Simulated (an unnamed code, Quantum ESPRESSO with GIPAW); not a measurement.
**Shieldings and field gradients in K2ZrF6**

The task is to compute the NMR parameters of K2ZrF6 site by site.

Main program and level: Quantum ESPRESSO with GIPAW 8.0dev (patched build); DFT, PBEsol, plane-wave PAW (pslibrary 1.0.0 recipes), scalar-relativistic, GIPAW; a patched development version of the program.

### Step 1. The starting structure

The structure is orthorhombic, space group Cmcm (No. 63). The conventional cell has a = 6.580 Å, b = 11.400 Å, c = 6.940 Å, α = 90.00°, β = 90.00°, γ = 90.00°. Nearest to Zr lie 8 F at 2.04 to 2.23 Å. Nearest to K lie 11 F at 2.70 to 3.37 Å. Nearest to F lie 1 Zr at 2.10 Å and 4 K at 2.70 to 2.72 Å. Nearest to F lie 2 Zr at 2.13 to 2.23 Å and 3 K at 2.79 to 3.37 Å. Nearest to F lie 1 Zr at 2.04 Å and 4 K at 2.77 to 2.92 Å. Farther neighbours and most contacts between anions are not listed.

The cell is an entry of the Crystallography Open Database; it need not be the form that is stable at ambient conditions.

This structure had its atoms relaxed beforehand (DFT, PBEsol, plane-wave PAW (pslibrary 1.0.0 recipes), Quantum ESPRESSO with GIPAW), starting from the database entry, since shieldings follow bond lengths closely.

### Step 2. Ground state

GIPAW is a response on top of the ground state, so the wavefunctions come first. Their errors pass straight into the induced current, hence the tight threshold. No empty states are asked for: the response is solved without them. The mesh has a spacing of 0.46 Å⁻¹ at most. The PAW files were made with ld1.x from the pslibrary 1.0.0 recipes, with GIPAW reconstruction switched on (the recipe of F slightly mended, as the packaged one fails to give a sound file).

scf.in reads:

```
&control
  calculation = 'scf'
  prefix = 'x'
  outdir = './tmp/'
  pseudo_dir = './'
/
&system
  ibrav = 0
  nat = 18
  ntyp = 3
  ecutwfc = 55
  ecutrho = 330
  nbnd = 72
/
&electrons
  conv_thr = 1.0d-10
  mixing_beta = 0.7
  electron_maxstep = 100
/
ATOMIC_SPECIES
  Zr 91.224 Zr.pbesol-spn-kjpaw_psl.1.0.0-gipaw.UPF
  K 39.098 K.pbesol-spn-kjpaw_psl.1.0.0-gipaw.UPF
  F 18.998 F.pbesol-n-kjpaw_psl.1.0.0-gipaw.UPF
CELL_PARAMETERS angstrom
  3.29000000 -5.70000000 0.00000000
  3.29000000 5.70000000 0.00000000
  0.00000000 0.00000000 6.94000000
ATOMIC_POSITIONS crystal
  Zr 0.05026269 0.94973731 0.25000000
  Zr 0.94973731 0.05026269 0.75000000
  K 0.65674335 0.34325665 -0.00008422
  K 0.34325665 0.65674335 0.49991578
  K 0.34325665 0.65674335 0.00008422
  K 0.65674335 0.34325665 0.50008422
  F 0.61183357 0.00807970 0.75000000
  F 0.38816643 0.99192030 0.25000000
  F 0.00807970 0.61183357 0.25000000
  F 0.99192030 0.38816643 0.75000000
  F 0.89965619 0.10034381 0.45455844
  F 0.10034381 0.89965619 0.95455844
  F 0.10034381 0.89965619 0.54544156
  F 0.89965619 0.10034381 0.04544156
  F 0.71884249 0.69759238 0.75000000
  F 0.28115751 0.30240762 0.25000000
  F 0.69759238 0.71884249 0.25000000
  F 0.30240762 0.28115751 0.75000000
K_POINTS automatic
  3 3 2 0 0 0
```

Command:

```console
$ mpirun -np 8 pw.x -nk 4 -in scf.in > scf.out
```

The log of the run:

```text
using ibrav=0 with symmetry is DISCOURAGED, use correct ibrav instead

     bravais-lattice index     =            0
     lattice parameter (alat)  =      12.4369  a.u.
     unit-cell volume          =    1756.5351 (a.u.)^3
     number of atoms/cell      =           18
     number of atomic types    =            3
     number of electrons       =       144.00
     number of Kohn-Sham states=           72
     kinetic-energy cutoff     =      55.0000  Ry
     charge density cutoff     =     330.0000  Ry
     scf convergence threshold =      1.0E-10
     mixing beta               =       0.7000
     number of iterations used =            8  plain     mixing
     Exchange-correlation= SLA-PW-PSX-PSC
                           (   1   4  10   8   0   0   0)
[...]
Zr               12.00    91.22400     Zr( 1.00)
     K                 9.00    39.09800     K ( 1.00)
     F                 7.00    18.99800     F ( 1.00)

      8 Sym. Ops., with inversion, found ( 4 have fractional translation)
[...]
number of k points=     8
[...]
Dense  grid:   177575 G-vectors     FFT dimensions: (  72,  72,  80)

     Smooth grid:    96903 G-vectors     FFT dimensions: (  60,  60,  64)

     Check: negative core charge=   -0.000003

     Initial potential from superposition of free atoms

     starting charge     143.9218, renormalised to     144.0000
     Starting wfcs are  106 randomized atomic wfcs

     Self-consistent Calculation

     iteration #  1     ecut=    55.00 Ry     beta= 0.70
     Davidson diagonalization with overlap
     ethr =  1.00E-02,  avg # of iterations =  1.0

     total energy              =   -1758.25180343 Ry
     estimated scf accuracy    <       2.49564252 Ry

     iteration #  2     ecut=    55.00 Ry     beta= 0.70
     Davidson diagonalization with overlap
     ethr =  1.73E-03,  avg # of iterations =  5.2

     total energy              =   -1758.37261087 Ry
     estimated scf accuracy    <       5.17328770 Ry

     iteration #  3     ecut=    55.00 Ry     beta= 0.70
     Davidson diagonalization with overlap
     ethr =  1.73E-03,  avg # of iterations =  4.2

     total energy              =   -1759.51071241 Ry
     estimated scf accuracy    <       0.08775755 Ry

[...]
total energy              =   -1759.52377122 Ry
[...]
iteration # 13     ecut=    55.00 Ry     beta= 0.70
     Davidson diagonalization with overlap
     ethr =  4.03E-12,  avg # of iterations =  4.2

     total energy              =   -1759.52377123 Ry
     estimated scf accuracy    <          1.4E-09 Ry

     iteration # 14     ecut=    55.00 Ry     beta= 0.70
     Davidson diagonalization with overlap
     ethr =  9.75E-13,  avg # of iterations =  2.8

     End of self-consistent calculation
     [one-electron energies left out]

!    total energy              =   -1759.52377123 Ry
     total all-electron energy =    -21590.649150 Ry
     estimated scf accuracy    <          4.2E-11 Ry

     The total energy is the sum of the following terms:
     one-electron contribution =    -437.31689164 Ry
     hartree contribution      =     300.22671286 Ry
     xc contribution           =    -194.27239370 Ry
     ewald contribution        =    -671.90215358 Ry
     one-center paw contrib.   =    -756.25904518 Ry

     convergence has been achieved in  14 iterations
[...]
JOB DONE.
```

Elapsed: 58 s, on 8 MPI ranks of Arm Neoverse V1, shared host; peak memory 1.7 GiB.

It converged in 14 cycles to an estimated accuracy of 4e-11 Ry, on 8 irreducible k-points.

### Step 3. Magnetic response

A uniform field breaks periodicity, so gipaw.x applies it as a wave of small q and takes the limit. It solves for the first-order states, builds the induced current and gets the field at each nucleus by Biot–Savart; the PAW spheres add what the smooth waves miss near the nuclei. pawproj makes the reconstruction use the PAW data sets' own projectors.

nmr.in reads:

```
&inputgipaw
  job = 'nmr'
  prefix = 'x'
  tmp_dir = './tmp/'
  restart_mode = 'from_scratch'
  verbosity = 'low'
  q_gipaw = 0.01
  spline_ps = .true.
  conv_threshold = 1.0d-11
  use_nmr_macroscopic_shape = .false.
  pawproj(1) = .true.
  pawproj(2) = .true.
  pawproj(3) = .true.
/
```

Command:

```console
$ mpirun -np 8 gipaw.x -in nmr.in > nmr.out
```

The log of the run:

```text
[banner, memory and clock lines left out]
[a note of our patched build left out]

     Parallelizing q-star over 1 images

     IMPORTANT: XC functional enforced from input :
     Exchange-correlation= PBESOL
                           (   1   4  10   8   0   0   0)
     Any further DFT definition will be discarded
     Please, verify this is what you really want

     Check: negative core charge=   -0.000003
[...]
projs nearly linearly dependent: l=0  n1,n2= 1, 2  s=  0.99376748
[...]
projs nearly linearly dependent: l=0  n1,n2= 1, 2  s=  0.99583929
[...]
alpha_pv=     93.2613 eV

     spline_ps is .false., expect some extrapolation errors

     q-space interpolation up to    66.00 Rydberg

     GIPAW job: nmr
     NMR macroscopic correction: no
[...]
Computing the magnetic susceptibility     isolve=0    ethr=  0.1000E-10
     Starting from scratch
     k-point #    1 of     8      pool #  1    cpu time:       1.7
[...]
End of magnetic susceptibility calculation

     f-sum rule (1st term):
          -134.1584          0.0000          0.0000
             0.0000       -134.1572          0.0000
             0.0000          0.0000       -134.2560

     f-sum rule (2nd term):
            -4.8003          0.0000          0.0000
             0.0000         -4.8018          0.0000
             0.0000          0.0000         -4.7297

     f-sum rule (should be  -138.9228):
          -138.9587          0.0000          0.0000
             0.0000       -138.9590          0.0000
             0.0000          0.0000       -138.9857

[... susceptibilities left out ...]
     Contributions to the NMR chemical shifts: -------------------------------

     Macroscopic shape contribution in ppm:                    0.00
             0.0000          0.0000          0.0000
             0.0000          0.0000          0.0000
             0.0000          0.0000          0.0000

     Core contribution in ppm:

     Atom  1  Zr  pos: (  0.499898  0.779021  0.263624)  core sigma:        3666.73
     Atom  2  Zr  pos: (  0.499898 -0.779021  0.790872)  core sigma:        3666.73
     Atom  3  K   pos: (  0.499898 -0.271506 -0.000089)  core sigma:        1192.38
     Atom  4  K   pos: (  0.499898  0.271506  0.527159)  core sigma:        1192.38
     Atom  5  K   pos: (  0.499898  0.271506  0.000089)  core sigma:        1192.38
     Atom  6  K   pos: (  0.499898 -0.271506  0.527337)  core sigma:        1192.38
     Atom  7  F   pos: (  0.309893 -0.522902  0.790872)  core sigma:         305.83
     Atom  8  F   pos: (  0.689902  0.522902  0.263624)  core sigma:         305.83
     Atom  9  F   pos: (  0.309893  0.522902  0.263624)  core sigma:         305.83
     Atom 10  F   pos: (  0.689902 -0.522902  0.790872)  core sigma:         305.83
     Atom 11  F   pos: (  0.499898 -0.692272  0.479330)  core sigma:         305.83
     Atom 12  F   pos: (  0.499898  0.692272  1.006578)  core sigma:         305.83
     Atom 13  F   pos: (  0.499898  0.692272  0.575166)  core sigma:         305.83
     Atom 14  F   pos: (  0.499898 -0.692272  0.047918)  core sigma:         305.83
     Atom 15  F   pos: (  0.708073 -0.018404  0.790872)  core sigma:         305.83
     Atom 16  F   pos: (  0.291723  0.018404  0.263624)  core sigma:         305.83
     Atom 17  F   pos: (  0.708073  0.018404  0.263624)  core sigma:         305.83
     Atom 18  F   pos: (  0.291723 -0.018404  0.790872)  core sigma:         305.83

     Bare contribution in ppm:

     Atom  1  Zr  pos: (  0.499898  0.779021  0.263624)  bare sigma:          -8.41
[...]
Atom  2  Zr  pos: (  0.499898 -0.779021  0.790872)  bare sigma:          -8.41
[...]
Atom  3  K   pos: (  0.499898 -0.271506 -0.000089)  bare sigma:         122.02
[...]
Atom  4  K   pos: (  0.499898  0.271506  0.527159)  bare sigma:         122.02
[...]
Atom  5  K   pos: (  0.499898  0.271506  0.000089)  bare sigma:         122.02
[...]
Atom  6  K   pos: (  0.499898 -0.271506  0.527337)  bare sigma:         122.02
[...]
Atom  7  F   pos: (  0.309893 -0.522902  0.790872)  bare sigma:          58.23
[...]
Atom  8  F   pos: (  0.689902  0.522902  0.263624)  bare sigma:          58.23
[...]
Atom  9  F   pos: (  0.309893  0.522902  0.263624)  bare sigma:          58.23
[...]
Atom 10  F   pos: (  0.689902 -0.522902  0.790872)  bare sigma:          58.23
[...]
Atom 11  F   pos: (  0.499898 -0.692272  0.479330)  bare sigma:          59.60
[...]
Atom 12  F   pos: (  0.499898  0.692272  1.006578)  bare sigma:          59.60
[...]
Atom 13  F   pos: (  0.499898  0.692272  0.575166)  bare sigma:          59.60
[...]
Atom 14  F   pos: (  0.499898 -0.692272  0.047918)  bare sigma:          59.60
[...]
Atom 15  F   pos: (  0.708073 -0.018404  0.790872)  bare sigma:          51.84
[...]
Atom 16  F   pos: (  0.291723  0.018404  0.263624)  bare sigma:          51.84
[...]
Atom  9  F   pos: (  0.309893  0.522902  0.263624)  para_oo sigma:           0.71
[...]
Atom 10  F   pos: (  0.689902 -0.522902  0.790872)  para_oo sigma:           0.71
[...]
Atom 11  F   pos: (  0.499898 -0.692272  0.479330)  para_oo sigma:           0.51
[...]
Atom 12  F   pos: (  0.499898  0.692272  1.006578)  para_oo sigma:           0.51
[...]
Atom 13  F   pos: (  0.499898  0.692272  0.575166)  para_oo sigma:           0.51
[...]
Atom 14  F   pos: (  0.499898 -0.692272  0.047918)  para_oo sigma:           0.51
[...]
Atom 15  F   pos: (  0.708073 -0.018404  0.790872)  para_oo sigma:           0.66
[...]
Atom 16  F   pos: (  0.291723  0.018404  0.263624)  para_oo sigma:           0.66
[...]
Atom 17  F   pos: (  0.708073  0.018404  0.263624)  para_oo sigma:           0.66
[...]
Atom 18  F   pos: (  0.291723 -0.018404  0.790872)  para_oo sigma:           0.66
[...]
Paramagnetic US L_R Q_R contribution in ppm:

     Atom  1  Zr  pos: (  0.499898  0.779021  0.263624)  para_lq sigma:         967.90
[...]
Atom  2  Zr  pos: (  0.499898 -0.779021  0.790872)  para_lq sigma:         967.90
[...]
Atom  3  K   pos: (  0.499898 -0.271506 -0.000089)  para_lq sigma:         103.02
[...]
Atom  4  K   pos: (  0.499898  0.271506  0.527159)  para_lq sigma:         103.02
[...]
Atom  5  K   pos: (  0.499898  0.271506  0.000089)  para_lq sigma:         103.02
[...]
Atom  6  K   pos: (  0.499898 -0.271506  0.527337)  para_lq sigma:         103.02
[...]
Atom  7  F   pos: (  0.309893 -0.522902  0.790872)  para_lq sigma:        -312.39
[...]
Atom  8  F   pos: (  0.689902  0.522902  0.263624)  para_lq sigma:        -312.39
[...]
Atom  9  F   pos: (  0.309893  0.522902  0.263624)  para_lq sigma:        -312.39
[...]
Atom 10  F   pos: (  0.689902 -0.522902  0.790872)  para_lq sigma:        -312.39
[...]
Atom 11  F   pos: (  0.499898 -0.692272  0.479330)  para_lq sigma:        -311.70
[...]
Atom 12  F   pos: (  0.499898  0.692272  1.006578)  para_lq sigma:        -311.70
[...]
Atom 13  F   pos: (  0.499898  0.692272  0.575166)  para_lq sigma:        -311.70
[...]
Atom 14  F   pos: (  0.499898 -0.692272  0.047918)  para_lq sigma:        -311.70
[...]
Atom 15  F   pos: (  0.708073 -0.018404  0.790872)  para_lq sigma:        -314.32
[...]
Atom 16  F   pos: (  0.291723  0.018404  0.263624)  para_lq sigma:        -314.32
[...]
Atom 17  F   pos: (  0.708073  0.018404  0.263624)  para_lq sigma:        -314.32
[...]
Atom 18  F   pos: (  0.291723 -0.018404  0.790872)  para_lq sigma:        -314.32
[...]
Total NMR chemical shifts in ppm: ---------------------------------------
     (adopting the Simpson convention for anisotropy and asymmetry)-----------

     Atom  1  Zr  pos: (  0.499898  0.779021  0.263624)  Total sigma:        1885.03
          2069.2908         -0.0000         -0.0000
             0.0000       1762.4255         -0.0000
            -0.0000         -0.0000       1823.3630

     Zr      1    anisotropy:    276.40    eta:    0.3307
[...]
Atom  2  Zr  pos: (  0.499898 -0.779021  0.790872)  Total sigma:        1885.03
[... its tensor is left out ...]
     Atom  3  K   pos: (  0.499898 -0.271506 -0.000089)  Total sigma:        1200.33
          1195.7051          0.0000          0.0000
            -0.0000       1196.3154          4.0727
             0.0000          5.8096       1208.9584

     K       3    anisotropy:     15.50    eta:    0.1056
[...]
Atom  4  K   pos: (  0.499898  0.271506  0.527159)  Total sigma:        1200.33
[... its tensor is left out ...]
     Atom  5  K   pos: (  0.499898  0.271506  0.000089)  Total sigma:        1200.33
[... its tensor is left out ...]
     Atom  6  K   pos: (  0.499898 -0.271506  0.527337)  Total sigma:        1200.33
[... its tensor is left out ...]
     Atom  7  F   pos: (  0.309893 -0.522902  0.790872)  Total sigma:         127.59
            90.6971       -120.8730          0.0000
           -98.6208        156.7917         -0.0000
             0.0000         -0.0000        135.2937

     F       7    anisotropy:   -177.70    eta:    0.8700
[...]
Atom  8  F   pos: (  0.689902  0.522902  0.263624)  Total sigma:         127.59
[... its tensor is left out ...]
     Atom  9  F   pos: (  0.309893  0.522902  0.263624)  Total sigma:         127.59
[... its tensor is left out ...]
     Atom 10  F   pos: (  0.689902 -0.522902  0.790872)  Total sigma:         127.59
[... its tensor is left out ...]
     Atom 11  F   pos: (  0.499898 -0.692272  0.479330)  Total sigma:         134.40
           124.6386         -0.0000         -0.0000
            -0.0000         82.6832         -5.8500
            -0.0000        -17.3578        195.8820

     F      11    anisotropy:     93.99    eta:    0.6884
[...]
Atom 12  F   pos: (  0.499898  0.692272  1.006578)  Total sigma:         134.40
[... its tensor is left out ...]
     Atom 13  F   pos: (  0.499898  0.692272  0.575166)  Total sigma:         134.40
[... its tensor is left out ...]
     Atom 14  F   pos: (  0.499898 -0.692272  0.047918)  Total sigma:         134.40
[... its tensor is left out ...]
     Atom 15  F   pos: (  0.708073 -0.018404  0.790872)  Total sigma:          91.96
           219.1043        120.8151         -0.0000
           116.6429        -22.6998         -0.0000
             0.0000          0.0000         79.4737

     F      15    anisotropy:    263.54    eta:    0.8579
[...]
Atom 16  F   pos: (  0.291723  0.018404  0.263624)  Total sigma:          91.96
[... its tensor is left out ...]
     Atom 17  F   pos: (  0.708073  0.018404  0.263624)  Total sigma:          91.96
[... its tensor is left out ...]
     Atom 18  F   pos: (  0.291723 -0.018404  0.790872)  Total sigma:          91.96
[... its tensor is left out ...]
```

The job ended after 12 min (8 MPI ranks; peak memory 1.4 GiB).

The f-sum rule is met to 0.063 of 138.9 (0.05 %). Converged shieldings require that this miss be small, but a small miss does not prove them.

From the symmetric part of each tensor, with principal values σ11 ≤ σ22 ≤ σ33: σ_iso is their mean, the span is σ33 − σ11 and the skew 3(σ_iso − σ22)/span. (gipaw.x prints an anisotropy in another convention.)

| site | atom no. | atoms in cell | σ_iso (ppm) | span (ppm) | skew |
| --- | --- | --- | --- | --- | --- |
| Zr | 1 | 2 | 1885 | 307 | 0.60 |
| K | 3 | 4 | 1200.3 | 16.0 | 0.86 |
| F(1) | 7 | 4 | 127.6 | 229.2 | -0.10 |
| F(2) | 11 | 4 | 134.4 | 115.6 | 0.25 |
| F(3) | 15 | 4 | 92.0 | 338.9 | 0.11 |

The macroscopic shape term is switched off. For a spherical sample the valence susceptibility of this run would add about 7 ppm to every site, a rough estimate, since the susceptibility converges slowly and lacks part of the PAW terms. Differences within the crystal don't depend on it, but shieldings of different compounds can't be compared to better than a few ppm without it.

In this run the largest span is that of F(3) (site symmetry m), with principal values -71.2, 79.5 and 267.7 ppm. On F(1) the most shielded direction lies along its short bond to Zr. On F(3) the most shielded direction lies along its short bond to Zr.

How the isotropic values are made up (ppm). The core part is that of the free atom's core; bare is the current of the smooth valence states; the last two are what the PAW spheres add to the diamagnetic and the paramagnetic current:

| site | core | bare | reconstruction, dia | reconstruction, para |
| --- | --- | --- | --- | --- |
| Zr | 3666.7 | -8.4 | -27.5 | -1745.8 |
| K | 1192.4 | 122.0 | -3.5 | -110.6 |
| F(1) | 305.8 | 58.2 | 43.1 | -279.6 |
| F(2) | 305.8 | 59.6 | 43.1 | -274.1 |
| F(3) | 305.8 | 51.8 | 43.1 | -308.8 |

[end of part 1 of 2]

[Banner, clock, file and message-heading lines were taken out of the pw.x and gipaw.x logs.]

[Logs are printed without paths, hosts, clocks, repeated set-up lines and the standing remarks that a program may print on its own settings, such as how far it seeks lower states.]

[Hosts, paths, dates, database ids (printed as entryN), source tags and the programs' standing remarks are cut or masked in the printed files.]

[Where no reference line passes its bar on scatter, no shift is given, so a measured shift of this compound may stand uncompared.]
